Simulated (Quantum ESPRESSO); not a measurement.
# CuCl (Nantokite): phonons by level of theory, part 2 of 2

Wanted: the same phonon run on CuCl (Nantokite) at several levels.

Quantum ESPRESSO 7.5; DFT LDA, scalar-relativistic, plane waves, PseudoDojo norm-conserving pseudopotentials.

So far, highest optical zone-centre mode (no LO-TO term) (cm⁻¹): step 6 (modes with the sum rule) 191; step 11 (PBE PseudoDojo norm-conserving, cell volume +13.5 %) 130.

The database entry behind the starting cell differs from later determinations by our own check (0.1 to 0.3 % short, probably kX units), so it need not match the best structure at ambient conditions.

In doubt: a PseudoDojo file used here is known to give poor structures and forces, which bears on pressures, cells, forces and phonons.

### Step 15. Self-consistent run for the response, PBEsol, PseudoDojo NC

Contents of scf.in:

```
&CONTROL
  calculation = 'scf'
  prefix      = 'x'
  outdir      = './tmp'
  pseudo_dir  = './pseudo'
  tprnfor     = .true.
  tstress     = .true.
/
&SYSTEM
  ibrav       = 0
  nat         = 2
  ntyp        = 2
  ecutwfc     = 92.0
  occupations = 'fixed'
  nbnd        = 15
/
&ELECTRONS
  conv_thr         = 1.0d-12
  mixing_beta      = 0.7
  electron_maxstep = 100
/
ATOMIC_SPECIES
 Cu     63.5460  Cu.upf
 Cl     35.4500  Cl.upf
CELL_PARAMETERS angstrom
     0.000000000    2.647541269    2.647541269
     2.647541269    0.000000000    2.647541269
     2.647541269    2.647541269    0.000000000
ATOMIC_POSITIONS crystal
 Cu     0.000000000   0.000000000   0.000000000
 Cl     0.250000000   0.250000000   0.250000000
K_POINTS automatic
 10 10 10 0 0 0
```

The run is started by

```console
$ OMP_NUM_THREADS=1 mpirun -n 4 pw.x -nk 4 -in scf.in > scf.out
```

Elapsed: 20 s, on 4 MPI ranks of Intel Xeon at 2.70GHz, shared host; 79 s of CPU time.

Read from the output:

- pressure: -0.006000 GPa
- gap on the k-mesh: 0.5358 eV

### Step 16. Linear response at Γ, PBEsol, PseudoDojo NC

It starts from a fresh copy of the ground state of step 15.

Contents of ph.in:

```
phonons
&INPUTPH
  prefix = 'x'
  outdir = './tmp'
  fildyn = 'g.dyn'
  tr2_ph = 1.0d-18
  epsil  = .true.
/
0.000000000000 0.000000000000 0.000000000000
```

The run is started by

```console
$ OMP_NUM_THREADS=1 mpirun -n 4 ph.x -nk 4 -in ph.in > ph.out
```

It took 9 min on 4 MPI ranks.

Read from the output:

```yaml
miss_of_the_charge_sum_rule: 0.003790 e
largest_acoustic_frequency_at_the_zone_centre_before_the_sum_rule: -26.65 cm⁻¹
highest_optical_zone_centre_mode_no_lo_to_term: 165.0 cm⁻¹
lowest_optical_zone_centre_mode: 165.0 cm⁻¹
mean_high_frequency_dielectric_constant: 6.196
largest_born_charge_in_size_third_of_the_trace: 1.105 e
```

Born charge (rows field, columns displacement), before the sum rule (e), principal values of the symmetric part by kind of site:

```tsv
atom	atoms with these values	low	middle	high	mean
Cu1	1	1.10	1.10	1.10	1.10
Cl2	1	-1.10	-1.10	-1.10	-1.10
```

In full for Cl2:

```
-1.10  0.00  0.00
 0.00 -1.10  0.00
 0.00  0.00 -1.10
```

The acoustic modes at Γ come out as far as 26.6 cm⁻¹ from zero, where they should vanish, a sizeable error of basis and grid or of the response kernel of this functional; the Born charges miss their sum rule by 0.0038 e, which is good.

### Step 17. Zone-centre analysis, PBEsol, PseudoDojo NC

Contents of dynmat.in:

```
&INPUT
  fildyn = 'g.dyn'
  asr    = 'simple'
  fileig = 'dynmat.eig'
  lperm  = .true.
/
```

The run is started by

```console
$ dynmat.x -in dynmat.in > dynmat.out
```

The job ended after 0.74 s (1 thread).

Read from the output:

* highest optical zone-centre mode (no LO-TO term): 166.2 cm⁻¹
* lowest optical zone-centre mode: 166.2 cm⁻¹
* mean static dielectric constant: 8.762

Unit eigenvectors of the mass-weighted matrix after the sum rule; no LO-TO term. The modes at Γ (shares of kinetic energy by element, %):

```tsv
mode	frequency (cm⁻¹)	symmetry	Cu %	Cl %
1	0.0	acoustic	64	36
2	0.0	acoustic	64	36
3	0.0	acoustic	64	36
4	166.2	T2	36	64
5	166.2	T2	36	64
6	166.2	T2	36	64
```

With PBEsol and PseudoDojo NC the highest optical mode lies at 166 cm⁻¹, -13.2 % from the first level, in a cell 5.1 % larger.

### Step 18. Check by a frozen phonon, PBEsol, PseudoDojo NC

Contents of frozen.in:

```
&CONTROL
  calculation = 'scf'
  prefix      = 'x'
  outdir      = './tmp'
  pseudo_dir  = './pseudo'
  tprnfor     = .true.
/
&SYSTEM
  ibrav       = 0
  nat         = 2
  ntyp        = 2
  ecutwfc     = 92.0
  occupations = 'fixed'
  nbnd        = 15
/
&ELECTRONS
  conv_thr         = 1.0d-11
  mixing_beta      = 0.7
  electron_maxstep = 100
/
ATOMIC_SPECIES
 Cu     63.5460  Cu.upf
 Cl     35.4500  Cl.upf
CELL_PARAMETERS angstrom
     0.000000000    2.647541269    2.647541269
     2.647541269    0.000000000    2.647541269
     2.647541269    2.647541269    0.000000000
ATOMIC_POSITIONS crystal
 Cu     0.001619175  -0.001619175  -0.001541506
 Cl     0.247097503   0.252902497   0.252763137
K_POINTS automatic
 10 10 10 0 0 0
```

The run is started by

```console
$ OMP_NUM_THREADS=1 mpirun -n 4 pw.x -nk 4 -in frozen.in > frozen.out
```

The job ended after 2.5 min (4 MPI ranks).

Read from the output:

```
gap on the k-mesh              : 0.5168 eV
frequency from the forces      : 166.2 cm⁻¹
frequency from linear response : 166.2 cm⁻¹
```

The forces give 166.2 cm⁻¹ against 166.2 cm⁻¹ from linear response after the sum rule and 165.0 cm⁻¹ before it.

### Step 19. The LO-TO splitting (0 0 1)

Contents of dynmat.in:

```
&INPUT
  fildyn = 'g.dyn'
  asr    = 'simple'
  fileig = 'dynmat.eig'
  q(1)   = 0.0
  q(2)   = 0.0
  q(3)   = 1.0
/
```

The run is started by

```console
$ dynmat.x -in dynmat.in > dynmat.out
```

Elapsed: 0.71 s, on 1 thread.

Read from the output:

```
highest mode moved by the LO-TO term : 197.6 cm⁻¹
```

Zone-centre frequencies as printed; negative means imaginary. Modes:

```tsv
mode	frequency (cm⁻¹)
1	0
2	0
3	0
4	166.2
5	166.2
6	197.6
```

The field moves one mode, from 166 to 198 cm⁻¹; the others stay.

### Step 20. The ladder

Simple sum rule. Levels:

```tsv
functional	potentials	ecutwfc (Ry)	k mesh	volume (Å³/atom)	pressure (GPa)	gap (eV)	optical mode 1 (cm⁻¹)	optical mode 2 (cm⁻¹)	optical mode 3 (cm⁻¹)	mean ε∞	CPU time (s)
LDA	PseudoDojo norm-conserving	92	10x10x10	17.65	-0.01	0.62	191.4	191.4	191.4	6.09	2253
PBE	PseudoDojo norm-conserving	92	10x10x10	20.04	-0.01	0.509	129.8	129.8	129.8	5.784	2107
PBEsol	PseudoDojo norm-conserving	92	10x10x10	18.56	-0.01	0.536	166.2	166.2	166.2	6.196	2234
```

### Step 21. Results

| Property | Result |
| --- | --- |
| space group after relaxation | F-43m |
| volume per atom | 17.7 Å³ |
| gap on the k-mesh | 0.620 eV |
| highest optical zone-centre mode (no LO-TO term) | 191.4 cm⁻¹ |
| highest mode moved by the LO-TO term (probably not converged in the k mesh) | 218.1 cm⁻¹ |
| mean high-frequency dielectric constant (probably not converged in the k mesh) | 6.09 |
| largest Born charge in size (third of the trace) (probably not converged in the k mesh) | 1.04 e |
| mean static dielectric constant (probably not converged in the k mesh) | 7.91 |
| imaginary optical modes at the zone centre, first level (no q mesh in this session) | none |
| highest listed optical mode, LDA with PseudoDojo NC | 191.4 cm⁻¹ |
| highest listed optical mode, PBE with PseudoDojo NC | 129.8 cm⁻¹ |
| highest listed optical mode, PBEsol with PseudoDojo NC | 166.2 cm⁻¹ |

In words: Counted from their means, the levels span 12.7 % in volume and 37.9 % in the highest listed mode. Levels with a larger cell give a softer mode. ε∞ runs from 5.784 to 6.196 over the levels. At the LDA level the optical modes of CuCl (Nantokite) at the zone centre (no LO-TO term) lie at 191 cm⁻¹. Along the directions run, the highest mode that the macroscopic field moves lies at 218 cm⁻¹. Lattice motion raises the mean dielectric constant from 6.090 to 7.909. ε∞, the Born charges and what follows from them are probably not converged in the k mesh. The Lyddane-Sachs-Teller relation holds: (ωLO/ωTO)² is 1.30 and ε₀/ε∞ is 1.30. These are harmonic frequencies at zero temperature: anharmonic shifts and linewidths and thermal expansion are left out. PseudoDojo's copper file is known to give flawed pressures and energies in pw.x.

[Host names and launcher messages were left out of these logs when they were recorded.]

[Logs are printed without paths, hosts, clocks, repeated set-up lines and the standing remarks that a program may print on its own settings, such as how far it seeks lower states.]

[Hosts, paths, dates, database ids (printed as entryN), source tags and the programs' standing remarks are cut or masked in the printed files.]
